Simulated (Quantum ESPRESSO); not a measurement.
Consider RbCl (Pm-3m).

```cif
data_structure
_symmetry_space_group_name_H-M 'P 1'
_symmetry_Int_Tables_number 1
_cell_length_a 3.7400
_cell_length_b 3.7400
_cell_length_c 3.7400
_cell_angle_alpha 90.000
_cell_angle_beta 90.000
_cell_angle_gamma 90.000
_cell_volume 52.31
loop_
_atom_site_label
_atom_site_type_symbol
_atom_site_fract_x
_atom_site_fract_y
_atom_site_fract_z
_atom_site_occupancy
Rb1 Rb 0.00000 0.00000 0.00000 1
Cl2 Cl 0.50000 0.50000 0.50000 1
```

Absorber: atom 2, with 8 Rb at 3.24 Å (cubic, site symmetry m-3m). Method: Quantum ESPRESSO XSpectra, LDA, full core hole (charged cell), 8-atom cell with 6.5 Å between holes, 4×4×4 k points, dipole transitions, Lorentzian half width 0.32 eV up to 4 eV, rising linearly to 2.5 eV at 25 eV (counted from xe0, 2.2 eV below the zero used here).

Question: Predict the near-edge structure at the Cl K edge.

Main maxima up to 24 eV above the zero (height): 3.0 eV (1.61), 4.8 eV (1.78), 9.7 eV (0.76) and 18.2 eV (1.16). A K edge sees empty p states on the absorber. The total-energy difference plus the lowest empty eigenvalue puts the zero at 2827.52 eV. One term is added: -17.80 eV, since the hole is spin-paired here and a spin-polarised one costs that much less in the free atom (computed apart). The photon energy is then 2809.72 eV. The functional and the charged cell's background leave an error in such absolute values: in the free atom LDA prices this hole 9.7 eV below PBE (computed apart), and PBE is itself good to a few eV.

The Cl K spectrum (energy from the lowest empty level; intensity scaled to a mean of 1 over the first 20 eV; the points at xe0, where the cut of filled states can leave a spike, are interpolated):

```
E (eV)  intensity
  -2.0       0.04
  -1.5       0.05
  -1.0       0.06
  -0.5       0.08
   0.0       0.11
   0.5       0.20
   1.0       0.32
   1.5       0.69
   2.0       1.18
   2.5       1.37
   3.0       1.60
   3.5       1.48
   4.0       1.63
   4.5       1.76
   5.0       1.76
   5.5       1.63
   6.0       1.42
   6.5       1.12
   7.0       0.89
   7.5       0.73
   8.0       0.66
   8.5       0.68
   9.0       0.72
   9.5       0.76
  10.0       0.75
  10.5       0.71
  11.0       0.69
  11.5       0.71
  12.0       0.75
  12.5       0.80
  13.0       0.84
  13.5       0.87
  14.0       0.90
  14.5       0.93
  15.0       0.96
  15.5       0.99
  16.0       1.02
  16.5       1.06
  17.0       1.10
  17.5       1.14
  18.0       1.16
  18.5       1.16
  19.0       1.13
  19.5       1.10
  20.0       1.06
  20.5       1.02
  21.0       0.99
  21.5       0.97
  22.0       0.95
  22.5       0.95
  23.0       0.96
  23.5       0.98
  24.0       1.00
  24.5       1.02
  25.0       1.03
  25.5       1.03
  26.0       1.03
  26.5       1.02
  27.0       1.00
  27.5       0.99
  28.0       0.97
  28.5       0.96
  29.0       0.96
  29.5       0.96
  30.0       0.96
  30.5       0.96
  31.0       0.96
  31.5       0.96
  32.0       0.98
```

Lifetime broadening is put in by hand, and intensities beyond about 20 eV depend on it and on the partial waves. The structure is a published determination, not relaxed.

Measured cost of the runs behind these results (LDA, RbCl, cutoff 51 Ry), on shared hosts:

| program | run | atoms | k-mesh | core hole | hardware | wall time |
| --- | --- | --- | --- | --- | --- | --- |
| Quantum ESPRESSO's pw.x | SCF | 2 | 7×7×7 | – | 4 MPI ranks of AMD EPYC 9R45 (Zen 5) | 2.5 s |
| Quantum ESPRESSO's pw.x | SCF | 8 | 4×4×4 | FCH | 4 MPI ranks of AMD EPYC 9R45 (Zen 5) | 8.4 s |
| Quantum ESPRESSO's xspectra.x | a stored spectrum broadened anew | 8 | 4×4×4 | FCH | 1 thread of AMD EPYC 9R45 (Zen 5) | 1 s |

Each time is that of one step. Some steps read the files of earlier runs, which need not all be listed here.

[Banner, clock and machine lines of the logs are left out without a mark of their own.]

[Logs are printed without paths, hosts, clocks, repeated set-up lines and the standing remarks that a program may print on its own settings, such as how far it seeks lower states.]

[Hosts, paths, dates, database ids (printed as entryN), source tags and the programs' standing remarks are cut or masked in the printed files.]

[Lists of maxima count a maximum above −3 eV only where it reaches 4 % of the highest in the window and stands out from its surroundings by 2 % of it (1.5 % where it reaches 55 %); shoulders and weaker maxima are passed over, and of the rest the first, up to two pre-edge ones and the few strongest are named.]

[This study's Quantum ESPRESSO runs used version 7.5.]
